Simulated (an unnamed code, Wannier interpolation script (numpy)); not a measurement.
# Strain and the Hall conductivities of LiPd, part 2 of 2

How sensitive is the Hall response of LiPd to the lattice?

unnamed code; LDA, plane waves, spinors with spin–orbit coupling; Wannier interpolation.

So far. Step 7 (Interpolation on dense meshes): On the meshes from coarse to fine the spin Hall component z:xy at 300 K reads 128, 128 and 128 (hbar/e) S/cm. The last step changes it by under 1 %, so at the Fermi energy the sum has settled for this model. Step 8 (Self-consistent run, the unnamed code): The run, held to time reversal, converged; its Fermi energy lies at 12.64 eV on this program's zero.

## 9. Wannier functions

Level of this step: LDA plane-wave DFT on spinors with spin-orbit coupling, PAW potentials; Wannier functions (unnamed code).

The Wannier step is made anew for this run.

Trial orbitals: Li 2s, Li 2p, Pd 5s, Pd 5p and Pd 4d (26 spinor functions). The windows are counted from the Fermi energy of the run before: outer to 46.4 eV above it, frozen to 3.0 eV.

input.yaml reads:

```yaml
crystal:
  lattice:
    - [2.91622785, 0.0, 0.0]
    - [0.0, 2.91622785, 0.0]
    - [0.0, 0.0, 2.91622785]
  atoms:
    - { symbol: Li, position: [0.0, 0.0, 0.0] }
    - { symbol: Pd, position: [0.5, 0.5, 0.5] }
kpoints:
  mp_grid: { grid: [7, 7, 7] }
scf:
  occupations: { method: fermi_dirac, width: 0.05 }
  n_extra_bands: 17
  max_iter: 120
hamiltonian:
  xc: lda
magnetization:
  noncollinear: true
  spin_orbit: true
checkpoint:
  read: ck
output:
  wannier:
    kmesh: [5, 5, 5]
    projections:
      - { species: Li, l: s, shell: 2 }
      - { species: Li, l: p, shell: 2 }
      - { species: Pd, l: s, shell: 5 }
      - { species: Pd, l: p, shell: 5 }
      - { species: Pd, l: d, shell: 4 }
    seedname: w
    disentanglement:
      window: [6.94, 59.08]
      frozen_window: [6.94, 15.64]
      conv_tol: 1.0e-07
      mix: 0.5
    minimise: true
    conv_tol: 1.0e-05
    max_iter: 1500
    write_tb: true
```

Launch:

```bash
$ dft run input.yaml --threads 4 --pin off --max-ram 9216MiB --backend cpu --events-out ev --progress --plain --runs-dir out
```

Numbers of over 12 decimals in the logs are rounded to 6 here.

What it wrote:

```text
[...]
Crystal: 2 atoms, lattice volume = 24.801 Å³
Basis set: ecut = 420 eV, 461 PW (Γ)
Bands: 38, of which v1, the nominal top of the filled ones, is band 21 counted from 1 (20 counted from 0)
Symmetry: 48 space group operations + 48 with time reversal
[...]
k-points: 20 of 343
Projection manifold: j_resolved (fully-relativistic pseudo-atomic orbitals)
[...]
k-point 2: bands = [... 17 lower, 10.9999, 11.1397, 11.1397, 11.8965, 11.8965, 17.4918, 17.4918, 23.9169, ... 13 higher]
  k-point 19: bands = [... 17 lower, 12.3588, 12.3927, 12.3927, 17.2359, 17.2359, 19.2107, 19.2107, 19.4862, ... 13 higher]
Wannier search: line search 1 of at most 1500: gauge-dependent spread (as the search counts it) 11.3097332 Å², largest recent change 6.8e0 Å² and fall left 9.3e-2 Å² against conv_tol 1.0e-5 Å², 0 stops escaped
[key lines of the parts left out:]
SCF converged after 2 iterations
Magnetization: |M| = 0.0000 μB,  M = (+0.0000, +0.0000, +0.0000) μB
Free energy (F): -7048.979013 eV
Fermi energy:    12.640653 eV
```

Elapsed: 9.5 s, on 4 threads of Intel Xeon 6975P-C (Granite Rapids), shared host; peak memory 0.65 GiB.

This step gave:

| Quantity | Value |
| --- | --- |
| gauge-invariant spread | 17.60 Å² |
| total spread | 22.30 Å² |
| line searches of the spread | 31 |
| subspace iterations | 111 |
| mean miss of frozen states between mesh points | 0.009789 eV |

The run warns that some states missed the solver's threshold; the test on the path below shows whether that reached the model.

## 10. Berry-phase sums

The script again builds its own model from the overlaps and sums it.

berry.in reads:

```
seed = w
model = projections
fermi_energy = 12.64064
temperature = 300
threads = 4
electrons = 11
meshes = 35 35 35  70 70 70  110 110 110
reduce_mesh = true
outer_window = 6.94 58.73
frozen_window = 6.94 15.64
subspace_iterations = 15
spread_steps = 150
start = atomic
l_leaves_out = 2 4  # p shells of the metals
broadening = 0.1
bands_file = bands.tsv
path = 0 0 0  0 0.5 0  0.5 0.5 0  0 0 0  0.5 0.5 0.5  0 0.5 0
check_window = 1.5
```

Launch:

```bash
$ python berry.py berry.in
```

What it wrote:

```text
Wannier interpolation of Berry-phase quantities

 bands 72, functions 26, k-points 125 (5 5 5), neighbours 6
 states in the outer window: 54 to 60; frozen: 10 to 14
 subspace: Omega_I = 17.6580 A^2 after 15 iterations; least singular value of the projections 2.56e-02; spread descent 45 steps; share on the trial orbitals 0.9837
 total spread 28.7304 A^2
   n      centre (A)                     spread (A^2)
   1    0.0000    0.0000    0.0000     1.2710
   2    0.0000    0.0000    0.0000     1.2710
   3    0.0000    0.0000    0.0000     1.0406
   4    0.0000    0.0000    0.0000     1.0406
   5    0.0000    0.0000    0.0000     1.0407
   6    0.0000    0.0000    0.0000     1.0407
[...]
sums are averaged over 96 operations of the point group (48 with time reversal)
 Fermi level of the model for 11 electrons at 300 K: 12.5925 eV (-48 meV from the typed one)

 bands on the path within 1.5 eV of the Fermi level: miss against the run's own, r.m.s. 29.4 meV, largest 104 meV (678 levels)
 model ready after 9 s

 anomalous Hall conductivity at the Fermi level (S/cm)
   mesh            T = 0: yz          zx          xy    |  T: yz          zx          xy       seconds   points summed
   35   35   35          0.0         0.0         0.0  |         0.0         0.0         0.0      14.0     42875
   70   70   70          0.0         0.0         0.0  |         0.0         0.0         0.0       5.0     15000
  110  110  110          0.0         0.0         0.0  |         0.0         0.0         0.0      14.8     45500
 mesh 35 35 35: spin Hall z:xy x:yz y:zx     118.2     118.2     118.2; orbital    -356.6    -356.6    -356.6; Nernst   0.000   0.000   0.000
 mesh 70 70 70: spin Hall z:xy x:yz y:zx     117.8     117.8     117.8; orbital    -356.4    -356.4    -356.4; Nernst   0.000   0.000   0.000
 mesh 110 110 110: spin Hall z:xy x:yz y:zx     117.5     117.5     117.5; orbital    -356.5    -356.5    -356.5; Nernst   0.000   0.000   0.000
 largest part removed by the averaging on the shifted mesh 35 35 35 (noise of model and mesh): ahc 0, shc 0, ohc 2

 at the Fermi level, T = 300 K: states below 11.000, density of states 0.818 /eV a cell
[...]
plasma energies xx yy zz (eV):    7.363    7.363    7.363
[...]
spin Hall conductivity ((hbar/e) S/cm); rows current, columns field
   x         0.0        0.0        0.0
             0.0        0.0      117.5
             0.0     -117.5        0.0
   y         0.0        0.0     -117.5
             0.0        0.0        0.0
           117.5        0.0        0.0
   z         0.0      117.5        0.0
          -117.5        0.0        0.0
             0.0        0.0        0.0
 orbital (atom-centred) Hall conductivity ((hbar/e) S/cm); rows current, columns field
   x         0.0        0.0        0.0
             0.0        0.0     -356.5
             0.0      356.5        0.0
   y         0.0        0.0      356.5
             0.0        0.0        0.0
          -356.5        0.0        0.0
   z         0.0     -356.5        0.0
           356.5        0.0        0.0
             0.0        0.0        0.0
[...]
done after 43 s
```

Wall time 43 s (4 threads); peak memory 0.38 GiB.

Counting electrons on the dense mesh moves the Fermi energy by -48 meV from the typed one; the mesh and smearing of the self-consistent run and the miss of the model all enter. All sums of the script use the moved value.

The model follows the run's bands within 1.5 eV of the Fermi energy to 29 meV r.m.s. and 104 meV at worst, inside the 50 and 400 meV that were set as limits.

On the meshes from coarse to fine the spin Hall component z:xy at 300 K reads 118, 118 and 118 (hbar/e) S/cm. The last step changes it by under 1 %, so at the Fermi energy the sum has settled for this model.

## 11. Side by side

```tsv
run	spin Hall conductivity ((hbar/e) S/cm)	miss along the path near the Fermi energy, r.m.s. (eV)	core-minutes
unstrained	129	0.0303	3.3
axial strain +0.080	128	0.0452	2.9
volume strain -0.060	118	0.0294	3.6
```

The runs together, line z:xy. Spin Hall conductivity, z:xy against shift of the Fermi energy, zero at the neutral filling; values in (hbar/e) S/cm:

```tsv
shift of the Fermi energy (eV)	unstrained	axial strain +0.080	volume strain -0.060
-1.50	675	1300	1071
-1.40	1035	1530	988
-1.35	1090	1430	848
-1.25	895	1088	476
-1.20	716	926	378
-1.10	416	529	313
-1.00	342	394	299
-0.95	333	384	303
-0.85	342	328	303
-0.75	303	294	247
-0.70	265	208	206
-0.60	177	112	141
-0.55	153	94.7	128
-0.45	131	81.6	115
-0.35	120	102	106
-0.30	116	112	104
-0.20	114	123	103
-0.10	117	127	107
-0.05	123	128	111
0.00	129	128	118
0.05	131	127	123
0.10	129	126	124
0.20	123	125	120
0.30	117	121	114
0.35	114	118	112
0.45	110	106	107
0.55	105	100	103
0.60	103	103	100
0.70	99.7	103	96.1
0.75	97.8	102	93.9
0.85	94.2	100	89.1
0.95	90.2	98.1	83.5
1.00	87.8	97.4	80.1
1.10	81.1	97.2	70.6
1.20	67.5	101	51.8
1.25	54.3	104	32.6
1.35	16.3	110	-23.6
1.40	8.8	113	-45.3
1.50	54.5	116	-56.8
```

The three components z:xy, x:yz and y:zx, in (ħ/e) S/cm:

```tsv
run	z:xy	x:yz	y:zx
unstrained	129	129	129
axial strain +0.080	128	146	148
volume strain -0.060	118	118	118
```

## 12. Summary of results

```
spin Hall conductivity z:xy, unstrained           : 129 (hbar/e) S/cm
spin Hall conductivity z:xy, axial strain +0.080  : 128 (hbar/e) S/cm
spin Hall conductivity z:xy, volume strain -0.060 : 118 (hbar/e) S/cm
```

**Reading.** The component that moves most, y:zx, spans 118 to 148 (ħ/e) S/cm over the 3 runs whose values stand, and z:xy spans 118 to 129. Atoms moved with the cell and were not relaxed. The key l_leaves_out is set in some of the runs alone, so the orbital Hall values in their logs rest on different operators. Some of the Wannier steps also ran the program's own minimisation, which adds to their cost and isn't used in the sums. Axial strain changes the main axis by the stated share at fixed volume. Only the intrinsic part is computed; wherever there are carriers, scattering adds side-jump and skew parts of either sign.

[Logs and program files are shortened in this print: banners, set-up blocks, solver, clock and traceback lines can be left out without a mark of their own.]

[Logs are printed without paths, hosts, clocks, repeated set-up lines and the standing remarks that a program may print on its own settings, such as how far it seeks lower states.]

[Hosts, paths, dates, database ids (printed as entryN), source tags and the programs' standing remarks are cut or masked in the printed files.]

[Where a cell is said to come from a database of computed structures, the database is the Materials Project.]

[Lattice constants of own cells that a recipe calls measured were typed without a cited source.]
